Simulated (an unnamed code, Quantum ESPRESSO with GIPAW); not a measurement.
# 7Li and 1H NMR of LiH2N, calculated

Aim: the magnetic shielding tensor of every site in LiH2N and the field gradients at its nuclei.

Program: Quantum ESPRESSO with GIPAW 8.0dev (patched build). Level of theory: DFT, PBEsol, plane-wave PAW (pslibrary 1.0.0 recipes), scalar-relativistic, GIPAW; a patched development version of the program. Results are calculated unless marked as measured.

## (1) The structure

The structure is tetragonal, space group P-42_1m (No. 113). Conventional cell: a = 3.550 Å, b = 3.550 Å, c = 4.748 Å, α = 90.00°, β = 90.00°, γ = 90.00°. N has 2 H at 1.04 Å and 4 Li at 2.07 Å nearest. Nearest to Li lie 4 N at 2.07 Å. Nearest to H lie 1 N at 1.04 Å. Farther neighbours and most contacts between anions are not listed.

Coordinates:

```cif
data_structure
_symmetry_space_group_name_H-M 'P-42_1m'
_symmetry_Int_Tables_number 113
_cell_length_a 3.5496
_cell_length_b 3.5496
_cell_length_c 4.7477
_cell_angle_alpha 90.000
_cell_angle_beta 90.000
_cell_angle_gamma 90.000
_cell_volume 59.82
loop_
_atom_site_label
_atom_site_type_symbol
_atom_site_symmetry_multiplicity
_atom_site_Wyckoff_symbol
_atom_site_fract_x
_atom_site_fract_y
_atom_site_fract_z
_atom_site_occupancy
N1 N 2 c 0.50000 0.00000 0.22514 1
Li1 Li 2 a 0.00000 0.00000 0.00000 1
H1 H 4 e 0.65734 0.84266 0.36671 1
```

The cell is a computed entry of the Materials Project; it need not be the form that is stable at ambient conditions.

This structure had its atoms relaxed beforehand (DFT, PBEsol, plane-wave PAW (pslibrary 1.0.0 recipes), Quantum ESPRESSO with GIPAW), starting from the database entry, since shieldings follow bond lengths closely.

## (2) The SCF step

First the ground state. The response equations take the occupied wavefunctions as exact, so conv_thr is set much tighter than for an energy. No empty states are asked for: the response is solved without them. The mesh has a spacing of 0.30 Å⁻¹ at most. The PAW files were made with ld1.x from the pslibrary 1.0.0 recipes, with GIPAW reconstruction switched on.

File scf.in:

```
&control
  calculation = 'scf'
  prefix = 'x'
  outdir = './tmp/'
  pseudo_dir = './'
/
&system
  ibrav = 0
  nat = 8
  ntyp = 3
  ecutwfc = 55
  ecutrho = 340
  nbnd = 10
/
&electrons
  conv_thr = 1.0d-10
  mixing_beta = 0.7
  electron_maxstep = 100
/
ATOMIC_SPECIES
  N 14.007 N.pbesol-n-kjpaw_psl.1.0.0-gipaw.UPF
  Li 6.940 Li.pbesol-sl-kjpaw_psl.1.0.0-gipaw.UPF
  H 1.008 H.pbesol-kjpaw_psl.1.0.0-gipaw.UPF
CELL_PARAMETERS angstrom
  3.54962964 0.00000000 0.00000000
  0.00000000 3.54962964 0.00000000
  0.00000000 0.00000000 4.74771775
ATOMIC_POSITIONS crystal
  N 0.50000000 0.00000000 0.22513626
  N 0.00000000 0.50000000 0.77486374
  Li 0.00000000 0.00000000 -0.00000000
  Li 0.50000000 0.50000000 0.00000000
  H 0.65734414 0.84265586 0.36671009
  H 0.84265586 0.34265586 0.63328991
  H 0.34265586 0.15734414 0.36671009
  H 0.15734414 0.65734414 0.63328991
K_POINTS automatic
  6 6 5 1 1 1
```

Started as:

```
$ mpirun -np 4 pw.x -nk 4 -in scf.in > scf.out
```

The log of the run:

```text
[...]
as large as its charge; the limit is 4.5
     Functions over the limit replaced by smooth ones with the moment of the charge, as mend_augmentation asks: 2
     This moves results (see INPUT_PW). Waves and levels in the save fit builds from 8.0dev_s219 on
     using ibrav=0 with symmetry is DISCOURAGED, use correct ibrav instead

     bravais-lattice index     =            0
     lattice parameter (alat)  =       6.7078  a.u.
     unit-cell volume          =     403.6896 (a.u.)^3
     number of atoms/cell      =            8
     number of atomic types    =            3
     number of electrons       =        20.00
     number of Kohn-Sham states=           10
     kinetic-energy cutoff     =      55.0000  Ry
     charge density cutoff     =     340.0000  Ry
     scf convergence threshold =      1.0E-10
     mixing beta               =       0.7000
     number of iterations used =            8  plain     mixing
     Exchange-correlation= SLA-PW-PSX-PSC
                           (   1   4  10   8   0   0   0)
[...]
N                 5.00    14.00700     N ( 1.00)
     Li                3.00     6.94000     Li( 1.00)
     H                 1.00     1.00800     H ( 1.00)

      8 Sym. Ops. (no inversion) found ( 4 have fractional translation)
[...]
number of k points=    18
[...]
Dense  grid:    42821 G-vectors     FFT dimensions: (  40,  40,  54)

     Smooth grid:    22275 G-vectors     FFT dimensions: (  32,  32,  45)

     Check: negative core charge=   -0.000006

     Initial potential from superposition of free atoms

     starting charge      19.9903, renormalised to      20.0000
     Starting wfcs are   22 randomized atomic wfcs

     Self-consistent Calculation

     iteration #  1     ecut=    55.00 Ry     beta= 0.70
     Davidson diagonalization with overlap
     ethr =  1.00E-02,  avg # of iterations =  2.0

     total energy              =     -89.67998277 Ry
     estimated scf accuracy    <       1.49158223 Ry

     iteration #  2     ecut=    55.00 Ry     beta= 0.70
     Davidson diagonalization with overlap
     ethr =  7.46E-03,  avg # of iterations =  2.3

     total energy              =     -90.12068219 Ry
     estimated scf accuracy    <       1.33630071 Ry

     iteration #  3     ecut=    55.00 Ry     beta= 0.70
     Davidson diagonalization with overlap
     ethr =  6.68E-03,  avg # of iterations =  2.0

     total energy              =     -90.33999146 Ry
     estimated scf accuracy    <       0.01470326 Ry

[...]
total energy              =     -90.35003013 Ry
[...]
iteration # 14     ecut=    55.00 Ry     beta= 0.70
     Davidson diagonalization with overlap
     ethr =  2.20E-11,  avg # of iterations =  2.9

     total energy              =     -90.35003013 Ry
     estimated scf accuracy    <          1.0E-09 Ry

     iteration # 15     ecut=    55.00 Ry     beta= 0.70
     Davidson diagonalization with overlap
     ethr =  5.20E-12,  avg # of iterations =  2.3

     End of self-consistent calculation
     [one-electron energies left out]

!    total energy              =     -90.35003013 Ry
     total all-electron energy =      -252.978542 Ry
     estimated scf accuracy    <          3.9E-11 Ry

     The total energy is the sum of the following terms:
     one-electron contribution =     -37.06650674 Ry
     hartree contribution      =      22.76587095 Ry
     xc contribution           =     -21.38221556 Ry
     ewald contribution        =     -39.62613068 Ry
     one-center paw contrib.   =     -15.04104810 Ry

     convergence has been achieved in  15 iterations
[...]
JOB DONE.
```

Elapsed: 5.9 s, on 4 MPI ranks of Arm Neoverse V2, shared host; peak memory 0.29 GiB; 23 s of CPU time.

It converged in 15 cycles to an estimated accuracy of 4e-11 Ry, on 18 irreducible k-points.

## (3) Magnetic response

The job finds the current that a weak uniform field induces (applied as a long wave, q_gipaw) and the field that this current makes at each nucleus. On atoms with p or d valence electrons much of the paramagnetic part arises close to the nucleus, where the PAW partial waves rebuild the true states. pawproj makes the reconstruction use the PAW data sets' own projectors.

File nmr.in:

```
&inputgipaw
  job = 'nmr'
  prefix = 'x'
  tmp_dir = './tmp/'
  restart_mode = 'from_scratch'
  verbosity = 'low'
  q_gipaw = 0.01
  spline_ps = .true.
  conv_threshold = 1.0d-11
  use_nmr_macroscopic_shape = .false.
  pawproj(1) = .true.
  pawproj(2) = .true.
  pawproj(3) = .true.
/
```

Started as:

```
$ mpirun -np 4 gipaw.x -in nmr.in > nmr.out
```

The log of the run:

```text
[banner, memory and clock lines left out]
[a note of our patched build left out]

     Parallelizing q-star over 1 images

     IMPORTANT: XC functional enforced from input :
     Exchange-correlation= PBESOL
                           (   1   4  10   8   0   0   0)
     Any further DFT definition will be discarded
     Please, verify this is what you really want

     In N.pbesol-n-kjpaw_psl.1.0.0-gipaw.UPF the largest augmentation function (projectors 1 and 4, L = 1) is 9.4 times
     as large as its charge; the limit is 4.5
     Functions over the limit replaced by smooth ones with the moment of the charge, as in the saved run: 2

     Check: negative core charge=   -0.000006
[...]
projs nearly linearly dependent: l=0  n1,n2= 1, 2  s=  0.99970544
[...]
alpha_pv=     85.4794 eV

     spline_ps is .false., expect some extrapolation errors

     q-space interpolation up to    66.00 Rydberg

     GIPAW job: nmr
     NMR macroscopic correction: no
[...]
Computing the magnetic susceptibility     isolve=0    ethr=  0.1000E-10
     Starting from scratch
     k-point #    1 of    18      pool #  1    cpu time:       0.5
[...]
End of magnetic susceptibility calculation

     f-sum rule (1st term):
           -17.4012          0.0000          0.0000
             0.0000        -17.4012          0.0000
             0.0000          0.0000        -17.3902

     f-sum rule (2nd term):
            -0.1521          0.0000          0.0000
             0.0000         -0.1521          0.0000
             0.0000          0.0000         -0.1639

     f-sum rule (should be   -17.5538):
           -17.5533          0.0000          0.0000
             0.0000        -17.5533          0.0000
             0.0000          0.0000        -17.5540

[... susceptibilities left out ...]
     Contributions to the NMR chemical shifts: -------------------------------

     Macroscopic shape contribution in ppm:                    0.00
             0.0000          0.0000          0.0000
             0.0000          0.0000          0.0000
             0.0000          0.0000          0.0000

     Core contribution in ppm:

     Atom  1  N   pos: (  0.500000  0.000000  0.301125)  core sigma:         235.22
     Atom  2  N   pos: (  0.000000  0.500000  1.036399)  core sigma:         235.22
     Atom  3  Li  pos: (  0.000000  0.000000  0.000000)  core sigma:           0.00
     Atom  4  Li  pos: (  0.500000  0.500000  0.000000)  core sigma:           0.00
     Atom  5  H   pos: (  0.657344  0.842656  0.490484)  core sigma:           0.00
     Atom  6  H   pos: (  0.842656  0.342656  0.847041)  core sigma:           0.00
     Atom  7  H   pos: (  0.342656  0.157344  0.490484)  core sigma:           0.00
     Atom  8  H   pos: (  0.157344  0.657344  0.847041)  core sigma:           0.00

     Bare contribution in ppm:

     Atom  1  N   pos: (  0.500000  0.000000  0.301125)  bare sigma:          42.01
[...]
Atom  2  N   pos: (  0.000000  0.500000  1.036399)  bare sigma:          42.01
[...]
Atom  3  Li  pos: (  0.000000  0.000000  0.000000)  bare sigma:          12.56
[...]
Atom  4  Li  pos: (  0.500000  0.500000  0.000000)  bare sigma:          12.56
[...]
Atom  5  H   pos: (  0.657344  0.842656  0.490484)  bare sigma:          21.98
[...]
Atom  6  H   pos: (  0.842656  0.342656  0.847041)  bare sigma:          21.98
[...]
Atom  7  H   pos: (  0.342656  0.157344  0.490484)  bare sigma:          21.98
[...]
Atom  8  H   pos: (  0.157344  0.657344  0.847041)  bare sigma:          21.98
[...]
Diamagnetic contribution in ppm:

     Atom  1  N   pos: (  0.500000  0.000000  0.301125)  dia sigma:           6.82
[...]
Atom  2  N   pos: (  0.000000  0.500000  1.036399)  dia sigma:           6.82
[...]
Atom  3  Li  pos: (  0.000000  0.000000  0.000000)  dia sigma:          69.01
[...]
Atom  4  Li  pos: (  0.500000  0.500000  0.000000)  dia sigma:          69.01
[...]
Atom  5  H   pos: (  0.657344  0.842656  0.490484)  dia sigma:           1.05
[...]
Atom  6  H   pos: (  0.842656  0.342656  0.847041)  dia sigma:           1.05
[...]
Atom  7  H   pos: (  0.342656  0.157344  0.490484)  dia sigma:           1.05
[...]
Atom  8  H   pos: (  0.157344  0.657344  0.847041)  dia sigma:           1.05
[...]
Paramagnetic contribution in ppm:

     Atom  1  N   pos: (  0.500000  0.000000  0.301125)  para sigma:         -27.44
[...]
Atom  2  N   pos: (  0.000000  0.500000  1.036399)  para sigma:         -27.44
[...]
Atom  3  Li  pos: (  0.000000  0.000000  0.000000)  para sigma:          -2.69
[...]
Atom  4  Li  pos: (  0.500000  0.500000  0.000000)  para sigma:          -2.69
[...]
Atom  5  H   pos: (  0.657344  0.842656  0.490484)  para sigma:           0.00
[...]
Atom  6  H   pos: (  0.842656  0.342656  0.847041)  para sigma:           0.00
[...]
Atom  7  H   pos: (  0.342656  0.157344  0.490484)  para sigma:           0.00
[...]
Atom  8  H   pos: (  0.157344  0.657344  0.847041)  para sigma:           0.00
[...]
Paramagnetic US occ-occ contribution in ppm:

     Atom  1  N   pos: (  0.500000  0.000000  0.301125)  para_oo sigma:          -0.30
[...]
Atom  2  N   pos: (  0.000000  0.500000  1.036399)  para_oo sigma:          -0.30
[...]
Atom  3  Li  pos: (  0.000000  0.000000  0.000000)  para_oo sigma:          -0.01
[...]
Atom  4  Li  pos: (  0.500000  0.500000  0.000000)  para_oo sigma:          -0.01
[...]
Atom  5  H   pos: (  0.657344  0.842656  0.490484)  para_oo sigma:           0.00
[...]
Atom  6  H   pos: (  0.842656  0.342656  0.847041)  para_oo sigma:           0.00
[...]
Atom  7  H   pos: (  0.342656  0.157344  0.490484)  para_oo sigma:           0.00
[...]
Atom  8  H   pos: (  0.157344  0.657344  0.847041)  para_oo sigma:           0.00
[...]
Paramagnetic US L_R Q_R contribution in ppm:

     Atom  1  N   pos: (  0.500000  0.000000  0.301125)  para_lq sigma:         -51.98
[...]
Atom  2  N   pos: (  0.000000  0.500000  1.036399)  para_lq sigma:         -51.98
[...]
Atom  3  Li  pos: (  0.000000  0.000000  0.000000)  para_lq sigma:          -0.19
[...]
Atom  4  Li  pos: (  0.500000  0.500000  0.000000)  para_lq sigma:          -0.19
[...]
Atom  5  H   pos: (  0.657344  0.842656  0.490484)  para_lq sigma:           0.00
[...]
Atom  6  H   pos: (  0.842656  0.342656  0.847041)  para_lq sigma:           0.00
[...]
Atom  7  H   pos: (  0.342656  0.157344  0.490484)  para_lq sigma:           0.00
[...]
Atom  8  H   pos: (  0.157344  0.657344  0.847041)  para_lq sigma:           0.00
[...]
Total NMR chemical shifts in ppm: ---------------------------------------
     (adopting the Simpson convention for anisotropy and asymmetry)-----------

     Atom  1  N   pos: (  0.500000  0.000000  0.301125)  Total sigma:         204.32
           207.3791         -4.1971          0.0000
            -4.1971        207.3791          0.0000
             0.0000         -0.0000        198.2163

     N       1    anisotropy:     10.88    eta:    0.6848
[...]
Atom  2  N   pos: (  0.000000  0.500000  1.036399)  Total sigma:         204.32
[... its tensor is left out ...]
     Atom  3  Li  pos: (  0.000000  0.000000  0.000000)  Total sigma:          78.67
            78.8229          1.9826         -0.0000
            -1.9826         78.8229         -0.0000
             0.0000         -0.0000         78.3648

     Li      3    anisotropy:     -0.46    eta:    0.0000
[...]
Atom  4  Li  pos: (  0.500000  0.500000  0.000000)  Total sigma:          78.67
[... its tensor is left out ...]
     Atom  5  H   pos: (  0.657344  0.842656  0.490484)  Total sigma:          23.02
            22.5721         -5.0351          4.2818
            -5.0351         22.5721         -4.2818
             5.4430         -5.4430         23.9166

     H       5    anisotropy:     14.79    eta:    0.1121
[...]
Atom  6  H   pos: (  0.842656  0.342656  0.847041)  Total sigma:          23.02
[... its tensor is left out ...]
     Atom  7  H   pos: (  0.342656  0.157344  0.490484)  Total sigma:          23.02
[... its tensor is left out ...]
     Atom  8  H   pos: (  0.157344  0.657344  0.847041)  Total sigma:          23.02
[... its tensor is left out ...]
```

It took 44 s on 4 MPI ranks; peak memory 0.25 GiB; 2.9 min of CPU time.

(Part 1 of 2 ends here.)

[Banner, clock, file and message-heading lines were taken out of the pw.x and gipaw.x logs.]

[Logs are printed without paths, hosts, clocks, repeated set-up lines and the standing remarks that a program may print on its own settings, such as how far it seeks lower states.]

[Hosts, paths, dates, database ids (printed as entryN), source tags and the programs' standing remarks are cut or masked in the printed files.]

[Where no reference line passes its bar on scatter, no shift is given, so a measured shift of this compound may stand uncompared.]
